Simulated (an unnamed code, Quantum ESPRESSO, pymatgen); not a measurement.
# HfMo2: relaxed cells against the measured structure, part 2 of 2

A determination of HfMo2 (Metallofizika (Akad. Nauk Ukraiskoi SSR, Inst. Metallofiziki) 46 84 1973; from the Crystallography Open Database) has the symmetry Fd-3m by its coordinates and, in the standard setting, a = 7.5500 Å; the temperature isn't stated. Of 3 other database entries left by a screen for date, conditions and known doubts (one for each paper, copies merged, outliers from papers on other subjects dropped), 2 agree within 0.3 % on the edges; their volumes differ by -0.2 to +1.1 %. The edges are given to two decimals, so volume errors under about 0.2 % aren't resolved. The calculations give a static lattice, without the thermal and zero-point expansion that the measured cell holds, so a cell somewhat smaller than measured can be the better one. How near does each level of theory come, and at what cost?

Plane-wave DFT relaxations.

So far, conv a (Å): step 2 (PBEsol, the base run) 7.49; step 3 (LDA) 7.44; step 5 (r2SCAN, cutoff 500 eV) 7.55.

## Step 6: PBEsol (QE, GBRV)

Level of this step: DFT, PBEsol, plane waves, GBRV 1.5 ultrasoft potentials, scalar-relativistic, no spin, cell and ions relaxed at zero pressure, no thermal or zero-point expansion (Quantum ESPRESSO).

Another program, Quantum ESPRESSO, with other potentials tests how much of the PBEsol result belongs to the implementation.

Input file pw.in:

```
&control
  calculation = 'vc-relax'
  pseudo_dir = './'
  outdir = './tmp'
  disk_io = 'none'
  tstress = .true.
  tprnfor = .true.
  forc_conv_thr = 3.89e-04
  etot_conv_thr = 1.0e-4
  nstep = 60
/
&system
  ibrav = 0
  nat = 6
  ntyp = 2
  ecutwfc = 40
  ecutrho = 240
  occupations = 'smearing'
  smearing = 'fd'
  degauss = 0.00367
/
&electrons
  conv_thr = 3.0e-08
  mixing_beta = 0.4
  electron_maxstep = 120
/
&ions
/
&cell
  press_conv_thr = 0.15
/
ATOMIC_SPECIES
  Hf 178.490 hf_pbesol_v1.uspp.F.UPF
  Mo 95.950 mo_pbesol_v1.uspp.F.UPF
CELL_PARAMETERS angstrom
  0.00000000 3.77500000 3.77500000
  3.77500000 0.00000000 3.77500000
  3.77500000 3.77500000 0.00000000
ATOMIC_POSITIONS crystal
  Hf 0.00000000 0.00000000 0.00000000
  Hf 0.25000000 0.25000000 0.25000000
  Mo 0.62500000 0.62500000 0.62500000
  Mo 0.12500000 0.62500000 0.62500000
  Mo 0.62500000 0.62500000 0.12500000
  Mo 0.62500000 0.12500000 0.62500000
K_POINTS automatic
  8 8 8 0 0 0
```

Started as:

```console
$ OMP_NUM_THREADS=1 mpirun -n 4 pw.x -nk 4 -in pw.in > pw.x.log
```

Numbers of over 12 decimals in the logs are rounded to 6 here.

Log:

```text
Program PWSCF v.7.5 starts

     This program is part of the open-source Quantum ESPRESSO suite
     for quantum simulation of materials; please cite
         "P. Giannozzi et al., J. Phys.:Condens. Matter 21 395502 (2009);
         "P. Giannozzi et al., J. Phys.:Condens. Matter 29 465901 (2017);
         "P. Giannozzi et al., J. Chem. Phys. 152 154105 (2020);
          URL
     in publications or presentations arising from this work. More details at

[...]
-0.00000000   0.00000118  -0.00000000           -0.00        0.17       -0.00
  -0.00000000  -0.00000000   0.00000118           -0.00       -0.00        0.17

     Message from routine punch:
     Nothing written, as per user request (disk_io='none')

     [... timings left out ...]
=------------------------------------------------------------------------------=
   JOB DONE.
=------------------------------------------------------------------------------=
[key lines of the parts left out:]
!    total energy              =    -874.50042855 Ry
the Fermi energy is    18.5406 ev
convergence has been achieved in  14 iterations
```

Conventional cell: a = 7.4857 Å (-0.85 %); volume 17.478 Å³ an atom.

PBEsol (QE, GBRV): volume error -2.5 %, against -2.3 % for PBEsol; the edges move by 0.08 % at most.

## Step 7: r2SCAN+rVV10

Semilocal functionals miss long-range dispersion, so an attractive term is added, which should shrink the cell. rVV10 is a nonlocal functional of the density, not a sum over atom pairs. The cutoff is 500 eV.

Input file input.yaml:

```yaml
crystal:
  lattice:
    - [0.0, 3.775, 3.775]
    - [3.775, 0.0, 3.775]
    - [3.775, 3.775, 0.0]
  atoms:
    - { symbol: Hf, position: [0.0, 0.0, 0.0] }
    - { symbol: Hf, position: [0.25, 0.25, 0.25] }
    - { symbol: Mo, position: [0.625, 0.625, 0.625] }
    - { symbol: Mo, position: [0.125, 0.625, 0.625] }
    - { symbol: Mo, position: [0.625, 0.625, 0.125] }
    - { symbol: Mo, position: [0.625, 0.125, 0.625] }
kpoints:
  mp_grid: { grid: [8, 8, 8] }
scf:
  occupations: { method: fermi_dirac, width: 0.05 }
hamiltonian:
  xc: r2scan
  pseudopotentials: { kind: paw, paw: { folder: soft_1 } }
  dispersion: rvv10
relax:
  f_tol: 0.01
  max_steps: 60
  cell: { stress_tol: 0.02 }
output:
  forces: true
  stress: true
```

Started as:

```console
$ dft run input.yaml --threads 4 --pin off --max-ram 10240MiB --backend cpu --events-out ev --progress --plain --runs-dir out
```

Log:

```text
[...]
Crystal: 6 atoms, lattice volume = 107.592 Å³
Basis set: ecut = 500 eV, 2733 PW (Γ), exchange–correlation on 180×180×180 points (64 copies of the dense FFT grid, shifted against one another)
Bands: 65, of which v1, the nominal top of the filled ones, is band 54 counted from 1 (53 counted from 0)
Symmetry: 48 space group operations
[...]
k-points: 29 of 512
[...]
cell:  # Å, volume = 106.5837 Å³
    - [0, 3.763168, 3.763168]
    - [3.763168, 0, 3.763168]
    - [3.763168, 3.763168, 0]
  atoms:
    - { symbol: Hf, position: [0, 0, 0] }
    - { symbol: Hf, position: [0.25, 0.25, 0.25] }
    - { symbol: Mo, position: [0.625000, 0.625000, 0.625000] }
    - { symbol: Mo, position: [0.125000, 0.625000, 0.625] }
    - { symbol: Mo, position: [0.625000, 0.625000, 0.125000] }
    - { symbol: Mo, position: [0.625000, 0.125000, 0.625] }
[key lines of the parts left out:]
SCF converged after 6 iterations
Free energy (F): -51327.714698 eV
Fermi energy:    19.476341 eV
P = ⅓ Tr σ = 0.0002 GPa (0.002 kbar)
```

It took 28 s on 4 threads; peak memory 1 GiB; 1.8 min of CPU time.

Conventional cell: a = 7.5263 Å (-0.31 %); volume 17.764 Å³ an atom.

r2SCAN+rVV10: volume error -0.9 %, against -0.2 % for r2SCAN; the edges move by 0.26 % at most.

## Step 8: PBEsol-D3(BJ)

A dispersion term is added to PBEsol, to see how much it pulls the cell in.

Edit input.yaml of step 7 so:

```diff
@@ -17,5 +17,5 @@
 hamiltonian:
-  xc: r2scan
-  pseudopotentials: { kind: paw, paw: { folder: soft_1 } }
-  dispersion: rvv10
+  xc: pbesol
+  pseudopotentials: { kind: paw, paw: { folder: soft_1 }, xc_functional: pbe }
+  dispersion: d3bj
 relax:
```

Log:

```text
[...]
Crystal: 6 atoms, lattice volume = 107.592 Å³
Basis set: ecut = 420 eV, 2085 PW (Γ), exchange–correlation on 72×72×72 points (8 copies of the dense FFT grid, shifted against one another)
Bands: 65, of which v1, the nominal top of the filled ones, is band 54 counted from 1 (53 counted from 0)
Symmetry: 48 space group operations
[...]
k-points: 29 of 512
[...]
cell:  # Å, volume = 102.2345 Å³
    - [0, 3.711269, 3.711269]
    - [3.711269, 0, 3.711269]
    - [3.711269, 3.711269, 0]
  atoms:
    - { symbol: Hf, position: [0, 0, 0] }
    - { symbol: Hf, position: [0.25, 0.25, 0.25] }
    - { symbol: Mo, position: [0.625, 0.625, 0.625] }
    - { symbol: Mo, position: [0.125, 0.625, 0.625] }
    - { symbol: Mo, position: [0.625, 0.625, 0.125] }
    - { symbol: Mo, position: [0.625, 0.125, 0.625] }
[key lines of the parts left out:]
SCF converged after 6 iterations
Free energy (F): -50792.475272 eV
Fermi energy:    20.409765 eV
P = ⅓ Tr σ = -0.0002 GPa (-0.002 kbar)
```

Run time: 18 s. Hardware: 4 threads; peak memory 0.57 GiB; 69 s of CPU time.

Conventional cell: a = 7.4225 Å (-1.69 %); volume 17.039 Å³ an atom.

PBEsol-D3(BJ): volume error -5.0 %, against -2.3 % for PBEsol; the edges move by 0.93 % at most.

## Step 9: All runs together

| run | Δa (%) | ΔV (%) | wall time |
| --- | --- | --- | --- |
| PBEsol | -0.77 | -2.3 | 16 s |
| LDA | -1.47 | -4.4 | 17 s |
| r2SCAN | -0.05 | -0.2 | 22 s |
| PBEsol (QE, GBRV) | -0.85 | -2.5 | – |
| r2SCAN+rVV10 | -0.31 | -0.9 | 28 s |
| PBEsol-D3(BJ) | -1.69 | -5.0 | 18 s |

The unnamed code times are on 4 threads of Arm Neoverse V2, shared host.

## Step 10: Summary of results

| Item | Value |
| --- | --- |
| measured volume | 17.932 Å³ an atom |
| range over the levels shown, base settings | -5.0 to -0.2 % |
| a, r2SCAN | 7.5461 Å (measured 7.5500 Å) |

In words: Among the levels shown here at base settings, second runs of a level in another program or with other potentials apart, nearest the measured volume is r2SCAN (-0.2 %) and furthest PBEsol-D3(BJ) (-5.0 %). Thermal and zero-point motion add to the measured volume, from a few tenths of a percent in stiff or open networks to a few percent in soft salts, soft metals and crystals of the lightest elements, and a static lattice lacks it, so the fair target lies somewhat below the measured value, by an amount that wasn't calculated. The other entries differ from the reference by up to 1.1 % in volume. The order among levels that lie close together is therefore not settled, and convergence was looked at for the base level at most. PBEsol adds 2.1 points of volume to LDA, and both lie below the measurement. Dispersion changes the volume by -0.8 points in r2SCAN+rVV10 and -2.7 points in PBEsol-D3(BJ). Pairwise terms ignore metallic screening; in a metal they tend to overbind, and a gain from them may be a cancelling of errors. PBEsol (QE, GBRV) lands -0.2 points from the PBEsol run in the unnamed code; its own cutoff and mesh weren't tested. No run shown here has spin-orbit coupling, which can matter for elements this heavy. Among the unnamed-code levels shown, wall times run from 16 s (PBEsol) to 28 s (r2SCAN+rVV10); they depend on the number of relaxation steps and on a shared host as well as on the functional. The series held 15 more runs that this account leaves out, of which 6 used unsound settings on purpose. A further level at base settings is among them, so «nearest», «furthest» and the ranges hold for the levels shown alone.

[Logs are printed without paths, hosts, clocks, repeated set-up lines and the standing remarks that a program may print on its own settings, such as how far it seeks lower states.]

[Hosts, paths, dates, database ids (printed as entryN), source tags and the programs' standing remarks are cut or masked in the printed files.]

[Quantum ESPRESSO's closing line is left out.]
